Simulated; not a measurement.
# Cu2Se (Fm-3m): phonons and vibrational spectra, part 2 of 2

How does Cu2Se (Fm-3m) vibrate, and is this structure a minimum?

DFT PBEsol, scalar-relativistic, plane waves, PAW; PAW set soft_1.

So far. Step 3 (Relaxing to small forces for the phonons): The forces vanish by symmetry and the pressure is 0.003 GPa, within the tolerances set. The cell now holds 15.58 Å³/atom. The relaxed cell has a = 5.718 Å (conventional setting).

## (4) Linear response at the zone centre

The zone centre comes first: it holds the modes that light can see, as far as symmetry allows. No field response is asked, since the mesh shows no gap.

input.yaml reads:

```yaml
crystal:
  lattice:
    - [0.0, 2.8591522412, 2.8591522412]
    - [2.8591522412, 0.0, 2.8591522412]
    - [2.8591522412, 2.8591522412, 0.0]
  atoms:
    - { symbol: Cu, position: [0.75, 0.75, 0.75] }
    - { symbol: Cu, position: [0.25, 0.25, 0.25] }
    - { symbol: Se, position: [0.0, 0.0, 0.0] }
kpoints:
  mp_grid: { grid: [12, 12, 12] }
hamiltonian:
  xc: pbesol
  pseudopotentials: { kind: paw, paw: { folder: soft_1 }, xc_functional: pbe }
scf:
  occupations: { method: methfessel_paxton, width: 0.2 }
output:
  eigenvalues: true
phonons:
  method: dfpt
```

Started as:

```bash
dft run input.yaml --threads 4 --pin off --max-ram 10240MiB --backend cpu --events-out ev --progress --plain --runs-dir out
```

Numbers of over 12 decimals in the logs are rounded to 6 here.

Output:

```text
zone centre: on kpoints.mp_grid the ground state, and the responses unless they are solved on pairs of k-points, stand on 163 of the mesh's 1728 k-points, reduced under 8 symmetry operations, with k and −k counted as one. Each operation leaves every solved displacement unchanged or reverses it
[...]
Crystal: 3 atoms, lattice volume = 46.746 Å³
Basis set: ecut = 420 eV, 941 PW (Γ), exchange–correlation on 60×60×60 points (8 copies of the dense FFT grid, shifted against one another)
Bands: 33, of which v1, the nominal top of the filled ones, is band 27 counted from 1 (26 counted from 0)
Symmetry: 48 space group operations
k-points: 163 of 1728 (irreducible under 8 space group operations, time reversal used)
[...]
SCF iter   1: F=—  HF=-18601.944209 eV  |F-HF|=—  |Δ(HF+E_count)|=         —  Δρ=4.43e-2  dr2=9.05e-1  ethr=3.10e-3  ⟨swp⟩=4.1  Hψ=18131  notcnv=0
[...]
SCF iter  13: F=-18601.675340 eV  HF=-18601.675340 eV  |F-HF|=3.64e-12  |Δ(HF+E_count)|=  1.46e-11  S|Δr|=    0.00e0  Δρ=8.84e-8  dr2=2.61e-12  ethr=1.00e-12  ⟨swp⟩=9.9  Hψ=27831  notcnv=0
SCF 1 converged in 13 iterations: F = -18601.675340 eV  dr2 = 2.61e-12
[...]
DFPT response loops at Γ: preconditioner auto → Kerker (q_TF=auto, 2.795 Å⁻¹) (partly filled bands, converged f_vac=0.071); β = 1.00, the filter's whole step (`scf.mixing.beta` (0.50) is not read by the response loops under this deck's `scf.mixing.preconditioner`; to damp them name `kerker` or `kerker_dos`, under which they read `scf.mixing.beta`, and type it under 1.00, their step now; both keys bind the ground state too); Broyden in place of MSR1
SCF converged after 13 iterations
[...]
Free energy (F): -18601.675340 eV
[...]
Internal energy: -18601.675267 eV  (E = F + TS)
E sigma→0 (E₀):  -18601.675322 eV
Entropy (-TS):   -0.000072 eV (-0.024 meV/atom)
Fermi energy:    13.348884 eV
[...]
--- Band table (eV; the first three rows and the last of 163) ---
  k-point 0: bands = [... 23 lower, 11.1704, 12.1565, 13.3780, 13.3780, 13.3780, 16.3016, 16.3016, 16.3016, ... 2 higher]
  k-point 1: bands = [... 23 lower, 11.1257, 12.0557, 13.2851, 13.2851, 13.4155, 16.2733, 16.4984, 16.4984, ... 2 higher]
  k-point 2: bands = [... 23 lower, 11.0020, 11.7412, 13.0900, 13.0900, 13.4707, 16.5061, 16.9465, 16.9465, ... 2 higher]
  k-point 162: bands = [... 23 lower, 10.6082, 10.6510, 11.3749, 11.3749, 17.3268, 17.5409, 17.5409, 17.6310, ... 2 higher]
--- Phonons (Γ-DFPT): 2 representative perturbations + reference, on 163 of 1728 k-points (Σ response iterations 6) ---
  k mesh reduced under 8 symmetry operations, with k and −k counted as one. Each operation leaves every solved displacement unchanged or reverses it
  ASR residual: 6.295e-5 → 0.000e0 eV/Å²; symmetrization residual: 1.805e-6 eV/Å²
  ASR residual per site (eV/Å²): 6.30e-5 6.30e-5 2.37e-5
  Γ frequencies (cm⁻¹): 0.00 0.00 0.00 96.39 96.39 96.39 106.30 106.30 106.30
  non-analytic LO–TO correction: not included (Born effective charges unavailable; polar crystals: no LO–TO splitting at Γ)
```

Wall time 25 s (4 threads of Arm Neoverse V1, shared host); peak memory 1 GiB.

Numbers from this step:

```
sum-rule residual before enforcement                    : 6.30e-5 eV/Å²
point group                                             : m-3m
highest optical mode at the zone centre (no LO-TO term) : 106.3 cm⁻¹
lowest optical zone-centre mode                         : 96.39 cm⁻¹
```

Patterns of degenerate modes are one choice out of their space. The modes at Γ (shares of kinetic energy by element, %):

```tsv
mode	frequency (cm⁻¹)	symmetry	Cu %	Se %
1	0.0	acoustic	62	38
2	0.0	acoustic	62	38
3	0.0	acoustic	62	38
4	96.4	T1u	38	62
5	96.4	T1u	38	62
6	96.4	T1u	38	62
7	106.3	T2g	100	0
8	106.3	T2g	100	0
9	106.3	T2g	100	0
```

Displacements in mode 5 (96.4 cm⁻¹), the largest set to 1:
```
Cu1  0.05 -0.62 -0.30
Cu2  0.05 -0.62 -0.30
Se3 -0.09  1.00  0.48
```

Displacements in mode 7 (106.3 cm⁻¹), the largest set to 1:
```
Cu1 -0.01  0.03 -1.00
Cu2  0.01 -0.03  1.00
Se3  0.00  0.00  0.00
```

Before it was imposed, the acoustic sum rule was missed by 6.3e-5 eV/Å². Small misses are needed for a sound result but don't prove that mesh and cutoff are converged. The lowest optical mode is real, 96.4 cm⁻¹.

## (5) The dispersion

Stability and thermal properties need the whole zone. Linear response on a 4×4×4 q mesh gives force constants as far as a supercell of that size would.

input.yaml: that of step 4 with these lines changed.

```diff
@@ -20 +20,8 @@
   method: dfpt
+  qmesh: [4, 4, 4]
+  temperatures: { t_max: 1000, t_step: 50 }
+  qpath:
+    path:
+      - [[0.0, 0.0, 0.0], [0.5, 0.0, 0.5], [0.625, 0.25, 0.625]]
+      - [[0.375, 0.375, 0.75], [0.0, 0.0, 0.0], [0.5, 0.5, 0.5], [0.5, 0.25, 0.75], [0.5, 0.0, 0.5]]
+    npoints: 10
```

Output:

```text
Warning: phonons: the dynamical matrix that this run interpolates holds no multipole term above the dipole-dipole one, and a site of this crystal is no centre of inversion, so its interpolated transverse optical and acoustic branches and sound speeds can stay off near Gamma, and the density of states and the thermodynamics with them. What a run solves at a wave vector of phonons.qpoints, Gamma apart, where the deck admits one, is free of this, and under fd what a larger phonons.supercell samples
[...]
Crystal: 3 atoms, lattice volume = 46.746 Å³
Basis set: ecut = 420 eV, 941 PW (Γ), exchange–correlation on 60×60×60 points (8 copies of the dense FFT grid, shifted against one another)
Bands: 33, of which v1, the nominal top of the filled ones, is band 27 counted from 1 (26 counted from 0)
Symmetry: 48 space group operations
k-points: 72 of 1728
[...]
SCF iter   1: F=—  HF=-18601.944204 eV  |F-HF|=—  |Δ(HF+E_count)|=         —  Δρ=4.43e-2  dr2=9.05e-1  ethr=3.10e-3  ⟨swp⟩=4.1  Hψ=7987  notcnv=0
[...]
SCF iter  13: F=-18601.675340 eV  HF=-18601.675340 eV  |F-HF|=7.28e-12  |Δ(HF+E_count)|=  1.82e-11  S|Δr|=    0.00e0  Δρ=8.80e-8  dr2=2.59e-12  ethr=1.00e-12  ⟨swp⟩=9.9  Hψ=12268  notcnv=0
SCF 1 converged in 13 iterations: F = -18601.675340 eV  dr2 = 2.59e-12
[...]
SCF iter   1: F=—  HF=-18601.675341 eV  |F-HF|=—  |Δ(HF+E_count)|=         —  Δρ=1.71e-7  dr2=9.59e-12  ethr=2.76e-8  ⟨swp⟩=3.0  Hψ=15116  notcnv=0
eigensolver tolerance schedule: the retry pair's looser diagonalisation over-reported the residual by 1550876.61 of it (diagonalisation noise at an unbounded share of the residual, at the tolerance the schedule requests for it); recorded, not acted on — ethr = c·dr2/N_el stays at c = 1.0e-1
[...]
SCF iter   2: F=—  HF=-18601.675340 eV  |F-HF|=—  |Δ(HF+E_count)|=   1.20e-6  S|Δr|=    0.00e0  Δρ=8.95e-8  dr2=2.81e-12  ethr=1.00e-12  ⟨swp⟩=4.0  Hψ=11872  notcnv=0
SCF iter   3: F=-18601.675340 eV  HF=-18601.675340 eV  |F-HF|=7.28e-12  |Δ(HF+E_count)|=  7.28e-12  S|Δr|=    0.00e0  Δρ=6.44e-8  dr2=7.02e-13  ethr=1.00e-12  ⟨swp⟩=1.1  Hψ=5055  notcnv=0
SCF 2 converged in 3 iterations: F = -18601.675340 eV  dr2 = 7.02e-13
k-points: 163 of 1728 (irreducible under 8 space group operations, time reversal used)
[...]
SCF iter   6: F=-18601.675495 eV  HF=-18601.675495 eV  |F-HF|=0.00e0  |Δ(HF+E_count)|=  3.64e-11  Δρ=3.64e-7  dr2=2.45e-11  ethr=1.00e-12  ⟨swp⟩=7.4  Hψ=16497  notcnv=0
WARN: a fill by count may have filled part of one level: at k-index 0 the highest filled band, 13.380080 eV, and the lowest empty band, 13.380080 eV, stand 1.066e-14 eV apart, within the solve's uncertainty, 1.000e-5 eV. If they are one level, whatever splits it, however little, can move the result. A smearing (`scf.occupations.method` with a `width`) well over the split that the run's distortions make, where the dec [...]
SCF 3 converged in 6 iterations: F = -18601.675495 eV  dr2 = 2.45e-11
NSCF: frozen V_eff on 163 k-points
[...]
phonons: the run's symmetry doesn't show that the Born effective charges vanish, and it interpolates frequencies without the dipole-dipole term. In a polar insulator or semiconductor they then lack LO-TO splitting, and the branches near Gamma, sound speeds, density of states, thermodynamics and thermal conductivity can be off. Where the input admits it, phonons.dielectric: true or phonons.non_analytic_term supplies t [...]
[...]
DFPT response loops at q = (0, 0, 0) (fractional): preconditioner auto → Kerker (q_TF=auto, 2.795 Å⁻¹) (partly filled bands, converged f_vac=0.071); β = 1.00, the filter's whole step (`scf.mixing.beta` (0.50) is not read by the response loops under this deck's `scf.mixing.preconditioner`; to damp them name `kerker` or `kerker_dos`, under which they read `scf.mixing.beta`, and type it under 1.00, their step now; both keys bind the ground state too); Broyden in place of MSR1
[...]
SCF converged after 13 iterations
[...]
Free energy (F): -18601.675340 eV
[...]
Internal energy: -18601.675267 eV  (E = F + TS)
E sigma→0 (E₀):  -18601.675322 eV
Entropy (-TS):   -0.000072 eV (-0.024 meV/atom)
Fermi energy:    13.348884 eV
[...]
--- Band table (eV; the first three rows and the last of 72) ---
  k-point 0: bands = [... 23 lower, 11.1704, 12.1565, 13.3780, 13.3780, 13.3780, 16.3016, 16.3016, 16.3016, ... 2 higher]
  k-point 1: bands = [... 23 lower, 11.1257, 12.0557, 13.2851, 13.2851, 13.4155, 16.2733, 16.4984, 16.4984, ... 2 higher]
  k-point 2: bands = [... 23 lower, 11.0020, 11.7412, 13.0900, 13.0900, 13.4707, 16.5061, 16.9465, 16.9465, ... 2 higher]
  k-point 71: bands = [... 23 lower, 10.6082, 10.6510, 11.3749, 11.3749, 17.3268, 17.5409, 17.5409, 17.6310, ... 2 higher]
--- Phonons (Γ-DFPT): 2 representative perturbations + reference (Σ response iterations 6) ---
  ASR residual: 6.223e-5 → 0.000e0 eV/Å²; symmetrization residual: 1.849e-6 eV/Å²
  ASR residual per site (eV/Å²): 6.22e-5 6.22e-5 2.33e-5
  Γ frequencies (cm⁻¹): 0.00 0.00 0.00 96.39 96.39 96.39 106.30 106.30 106.30
--- Phonons (arbitrary-q DFPT): 8 irreducible q on the 4×4×4 mesh ---
  q = [0.0000, 0.0000, 0.0000] (star 1, of the zone-centre solve; hermiticity 2.13e-6, symmetrization 2.49e-11): 0.00 0.00 0.00 96.39 96.39 96.39 106.30 106.30 106.30
  q = [0.0000, 0.0000, 0.2500] (star 8, 2 solved perturbations on 936 of 1728 k-point pairs; hermiticity 1.72e-6, symmetrization 8.92e-12): -21.55 -21.55 69.13 100.65 100.65 103.61 138.21 138.21 181.20
[...]
q = [0.0000, 0.2500, 0.2500] (star 6, 4 solved perturbations in 1608 linear systems a pass and spin channel, the states on 510 of 1728 k-point pairs; hermiticity 9.15e-7, symmetrization 9.23e-13): -29.26 -29.26 92.29 95.11 95.11 99.49 163.46 163.46 175.34
[...]
sum rule: each row above includes the acoustic sum rule's correction from the zone centre's row sums; it moved no ω² by more than (0.52 cm⁻¹)²
  mesh force constants: q→R imaginary residual 4.07e-18; ASR residual 6.223e-5 → 0.000e0 eV/Å²; symmetrization residual 1.776e-15 eV/Å²
  interpolated dispersion: 62 rows × 9 modes
  density of states and harmonic sums: on the 20×20×20 q-mesh, interpolated from the force constants of a 4×4×4 supercell (no non-analytic term)
  largest difference from the sums on the solved wave vectors: F 1.57e-2 eV, S 1.84e-5 and C_V 1.82e-6 eV/K
  zero-point energy: 0.057162 eV/cell   skipped modes (ω ≤ 0): 355, of them read as no rigid motion or as one in doubt: 352 (1.345e0 modes/cell left out, lowest -63.99 cm⁻¹)   left out of the sums: 1.50e-1 of the cell's modes: C_V's classical limit lies that fraction below 3 k_B per atom; for a crystal, a wire or a layer, F and S can be off by more, and a phonons.interpolated_qmesh denser along its periods is the remedy for the sampling
```

Wall time 14 min (4 threads); peak memory 6 GiB; 56 min of CPU time.

Numbers from this step:

| Quantity | Value |
| --- | --- |
| sum-rule residual before enforcement | 6.22e-5 eV/Å² |
| lowest frequency on the path | -63.99 cm⁻¹ |
| highest frequency on the path or at a solved wavevector | 202.1 cm⁻¹ |
| lowest mode on the q mesh (acoustic modes at Γ apart) | -63.99 cm⁻¹ |

Frequencies (cm⁻¹) solved at each irreducible wavevector; negative means imaginary. Frequencies by wavevector, by row:

```tsv
q in reciprocal lattice units	star	mode 1	mode 2	mode 3	mode 4	mode 5	mode 6	mode 7	mode 8	mode 9
0 0 0	1	0	0	0	96.4	96.4	96.4	106.3	106.3	106.3
0 0 0.25	8	-21.6	-21.6	69.1	100.7	100.7	103.6	138.2	138.2	181.2
0 0 -0.5	4	-42.7	-42.7	41.3	101.2	101.2	125.8	154.8	154.8	202.1
0 0.25 0.25	6	-29.3	-29.3	92.3	95.1	95.1	99.5	163.5	163.5	175.3
0 0.25 -0.5	24	-49.3	6.7	69	93.2	99	118.8	175.8	183	198.2
0 0.25 -0.25	12	-34	42.5	57.1	89.2	101.9	115.2	161.3	183	195.1
0 -0.5 -0.5	3	-64	-64	86.9	99.4	99.4	123	187.9	187.9	191
0.25 -0.5 -0.25	6	-45.8	54.3	54.3	79.2	106.5	116.9	192.8	192.8	193.5
```

Interpolated from a 4×4×4 q mesh. The phonon branches at the labelled points (cm⁻¹):

```tsv
point	branch 1	branch 2	branch 3	branch 4	branch 5	branch 6	branch 7	branch 8	branch 9
Γ	0	0	0	96	96	96	106	106	106
halfway	-29	-29	92	95	95	100	164	164	175
X	-64	-64	87	99	99	123	188	188	191
halfway	-62	-52	83	96	100	121	186	192	192
U	-56	-20	71	92	101	119	182	193	198
jump to K	-56	-20	71	92	101	119	182	193	198
halfway	-22	34	68	90	103	109	145	168	184
Γ	0	0	0	96	96	96	106	106	106
halfway	-22	-22	69	101	101	104	138	138	181
L	-43	-43	41	101	101	126	155	155	202
halfway	-42	39	44	90	102	120	172	180	201
W	-46	54	54	79	106	117	193	193	194
halfway	-55	-43	82	87	104	120	190	191	193
X	-64	-64	87	99	99	123	188	188	191
```

The phonon branches as a text plot (rows in cm⁻¹):

```
    197 |         *** **********             ********************
    185 |       *********** *** *           *         ****  *****
    174 |      ***         **  * *                   ***
    163 |    ***             ** *          *       ***
    152 |    **                * ***      *   *****
    141 |   *                   * **        **
    130 |                        *  *    * *    ***
    119 |  *      *************   ** *    *   **   **************
    108 |****   **             ***********  **         ********
     97 |***********************  *********************       ***
     86 |         ******   *******                    ***   *****
     75 |    **         ***                 *            ****
     64 |   *              *   *****       * **            *
     52 |                   ***           *    *        ***
     41 |  *                ****    *    *      ********   *
     30 |                  *    **                   *
     19 | *                       ****  *
      8 | ***                        *  **
     -3 |*                          ****  *                 *
    -14 |    **                  ***       *        *
    -25 |      *         **    **           **     *
    -36 |       *       *    **               *** * ***      *
    -47 |        *     *   **                    ***   ********
    -58 |         *********                                   ***
         Γ           X  U|K            Γ         L        W     X
```

Tetrahedra on a 20×20×20 mesh, mean over bins of 5 cm-1. Interpolated from a 4×4×4 q mesh. The phonon density of states by wavenumber; read off at these points:

wavenumber (cm⁻¹), phonon density of states (1/cm⁻¹/cell) and a bar:
```
      -62      0.004 
      -52      0.020 ###
      -42      0.056 #########
      -38      0.036 ######
      -28      0.020 ###
      -18      0.013 ##
       -8      0.009 #
        2      0.010 #
       12      0.014 ##
       18      0.019 ###
       28      0.016 ##
       38      0.014 ##
       48      0.021 ###
       58      0.024 ###
       68      0.034 #####
       72      0.020 ###
       82      0.031 #####
       92      0.099 #################
      102      0.169 ##############################
      112      0.026 ####
      118      0.111 ###################
      122      0.034 #####
      128      0.005 
      138      0.008 #
      148      0.015 ##
      158      0.033 #####
      168      0.040 ######
      178      0.052 #########
      182      0.061 ##########
      192      0.077 #############
      202      0.035 ######
```

The partial phonon density of states has structure finer than the step of the table below, so its rows give means over 10 cm⁻¹, whole bins alone (the curve runs from -73.5 to 218 cm⁻¹). Peaks (cm⁻¹: height): Cu -42.4: 0.0374, 100.7: 0.156, 119.1: 0.0979; Se -42.4: 0.0171, 192.5: 0.0653.

Phonopy on the run's constants, 17x17x17 mesh, Gaussian sigma 2.1 cm-1. Interpolated from a 4×4×4 q mesh. The partial phonon density of states by wavenumber; means over each step; values in 1/cm⁻¹/cell:

```tsv
wavenumber (cm⁻¹)	Cu	Se
-60	0.00644	0.00294
-50	0.0195	0.00859
-40	0.0306	0.0140
-30	0.0164	0.00741
-20	0.0124	0.00545
-10	0.00570	0.00266
0	0.00210	0.00102
10	0.00828	0.00365
20	0.0156	0.00600
30	0.0121	0.00397
40	0.0145	0.00366
50	0.0187	0.00396
60	0.0203	0.00415
70	0.0221	0.00425
80	0.0244	0.00135
90	0.0725	0.00184
100	0.119	0.00151
110	0.0380	0.00121
120	0.0642	0.00205
130	0.00433	0.00350
140	0.00342	0.00615
150	0.00633	0.0126
160	0.0106	0.0228
170	0.0124	0.0297
180	0.0150	0.0412
190	0.0150	0.0594
200	0.00971	0.0439
210	1.8e-4	9.0e-4
```

Symmetry leaves 8 wavevectors to solve. The lowest mode among them, the acoustic zeros apart, lies at q = (0, -0.5, -0.5) and is imaginary, 64.0i cm⁻¹, so the energy falls along it.

## (6) Isotope substitution, element Cu, natural mass 63.546 amu

An isotope changes the mass and not the force constants, so no new electronic calculation is needed; the shifts show which modes move this element.

The same force constants with the mass of Cu changed from 63.546 to 64.928 u (phonopy, no LO-TO term). Both lists are sorted by frequency; levels can cross, so a row need not hold one and the same mode. Modes under 3 cm⁻¹ are left out. Isotope shifts, by row:

```tsv
q	rank	natural mass (cm⁻¹)	changed mass (cm⁻¹)
0 0 0	4	96.39	96
0 0 0	5	96.39	96
0 0 0	6	96.39	96
0 0 0	7	106.3	105.2
0 0 0	8	106.3	105.2
0 0 0	9	106.3	105.2
0 0 0.25	1	-21.55	-21.4
0 0 0.25	2	-21.55	-21.4
0 0 0.25	3	69.13	68.55
0 0 0.25	4	100.7	99.61
0 0 0.25	5	100.7	99.61
0 0 0.25	6	103.6	102.5
0 0 0.25	7	138.2	137.7
0 0 0.25	8	138.2	137.7
0 0 0.25	9	181.2	180.7
0 0 -0.5	1	-42.66	-42.36
0 0 -0.5	2	-42.66	-42.36
0 0 -0.5	3	41.26	40.88
0 0 -0.5	4	101.2	100.1
0 0 -0.5	5	101.2	100.1
0 0 -0.5	6	125.8	124.4
0 0 -0.5	7	154.8	154.2
0 0 -0.5	8	154.8	154.2
0 0 -0.5	9	202.1	201.8
0 0.25 0.25	1	-29.26	-29.04
0 0.25 0.25	2	-29.26	-29.04
0 0.25 0.25	3	92.29	91.48
0 0.25 0.25	4	95.11	94.1
0 0.25 0.25	5	95.11	94.1
0 0.25 0.25	6	99.49	98.43
0 0.25 0.25	7	163.5	162.9
0 0.25 0.25	8	163.5	162.9
0 0.25 0.25	9	175.3	175
```

A mode of this element alone would shift by -1.07 %. The highest zone-centre frequency without the field goes from 106.3 to 105.2 cm⁻¹ (-1.1 %). The product of the frequency ratios over all optical modes at Γ is 0.956; the product rule, (m/m′)^(3k/2) (M′/M)^(3/2) with k = 2 such atoms and M the mass of the cell, gives 0.956.

## (7) Another isotope, element Se, natural mass 78.971 amu

The same for Se, from 78.97 to 81.92 u.

The same force constants with the mass of Se changed from 78.971 to 81.917 u (phonopy, no LO-TO term). Both lists are sorted by frequency; levels can cross, so a row need not hold one and the same mode. Modes under 3 cm⁻¹ are left out. Isotope shifts, by row:

```tsv
q	rank	natural mass (cm⁻¹)	changed mass (cm⁻¹)
0 0 0	4	96.39	95.32
0 0 0	5	96.39	95.32
0 0 0	6	96.39	95.32
0 0 0	7	106.3	106.3
0 0 0	8	106.3	106.3
0 0 0	9	106.3	106.3
0 0 0.25	1	-21.55	-21.41
0 0 0.25	2	-21.55	-21.41
0 0 0.25	3	69.13	68.85
0 0 0.25	4	100.7	100.6
0 0 0.25	5	100.7	100.6
0 0 0.25	6	103.6	103.6
0 0 0.25	7	138.2	136.6
0 0 0.25	8	138.2	136.6
0 0 0.25	9	181.2	178.7
0 0 -0.5	1	-42.66	-42.38
0 0 -0.5	2	-42.66	-42.38
0 0 -0.5	3	41.26	41.15
0 0 -0.5	4	101.2	101.2
0 0 -0.5	5	101.2	101.2
0 0 -0.5	6	125.8	125.8
0 0 -0.5	7	154.8	153
0 0 -0.5	8	154.8	153
0 0 -0.5	9	202.1	198.9
0 0.25 0.25	1	-29.26	-29.08
0 0.25 0.25	2	-29.26	-29.08
0 0.25 0.25	3	92.29	91.98
0 0.25 0.25	4	95.11	95.09
0 0.25 0.25	5	95.11	95.09
0 0.25 0.25	6	99.49	99.49
0 0.25 0.25	7	163.5	161.5
0 0.25 0.25	8	163.5	161.5
0 0.25 0.25	9	175.3	172.8
```

A mode of this element alone would shift by -1.81 %. The highest zone-centre frequency without the field goes from 106.3 to 106.3 cm⁻¹ (+0.0 %). The product of the frequency ratios over all optical modes at Γ is 0.967; the product rule, (m/m′)^(3k/2) (M′/M)^(3/2) with k = 1 such atoms and M the mass of the cell, gives 0.967.

## (8) Outcome

* space group after relaxation (within 0.01 Å): Fm-3m
* volume per atom: 15.6 Å³
* electronic character: no gap on this mesh
* highest optical mode at the zone centre (no LO-TO term): 106 cm⁻¹
* lowest optical zone-centre mode: 96.4 cm⁻¹
* lowest mode on the q mesh (acoustic modes at Γ apart): -64.0 cm⁻¹
* highest frequency on the path or at a solved wavevector: 202 cm⁻¹
* imaginary modes on the 4×4×4 q mesh: yes

**Reading.** Modes are clearly imaginary (beyond 10i cm⁻¹) at 7 of the 8 irreducible wavevectors, most at q = (0, -0.5, -0.5) (64.0i cm⁻¹), so this structure is not a minimum of the energy. The optical modes at Γ span 96 to 106 cm⁻¹. The highest mode in this list at Γ, 106.3 cm⁻¹, is mostly motion of Cu (100 % of the kinetic energy). With no gap, or one that is small against the smearing, the frequencies hang on the k mesh and the smearing, most of all near Kohn anomalies. The PAW files were made for PBE and serve the other functionals too. These are harmonic frequencies at zero temperature: anharmonic shifts, linewidths and thermal expansion are left out.

[Logs are printed without paths, hosts, clocks, repeated set-up lines and the standing remarks that a program may print on its own settings, such as how far it seeks lower states.]

[Hosts, paths, dates, database ids (printed as entryN), source tags and the programs' standing remarks are cut or masked in the printed files.]
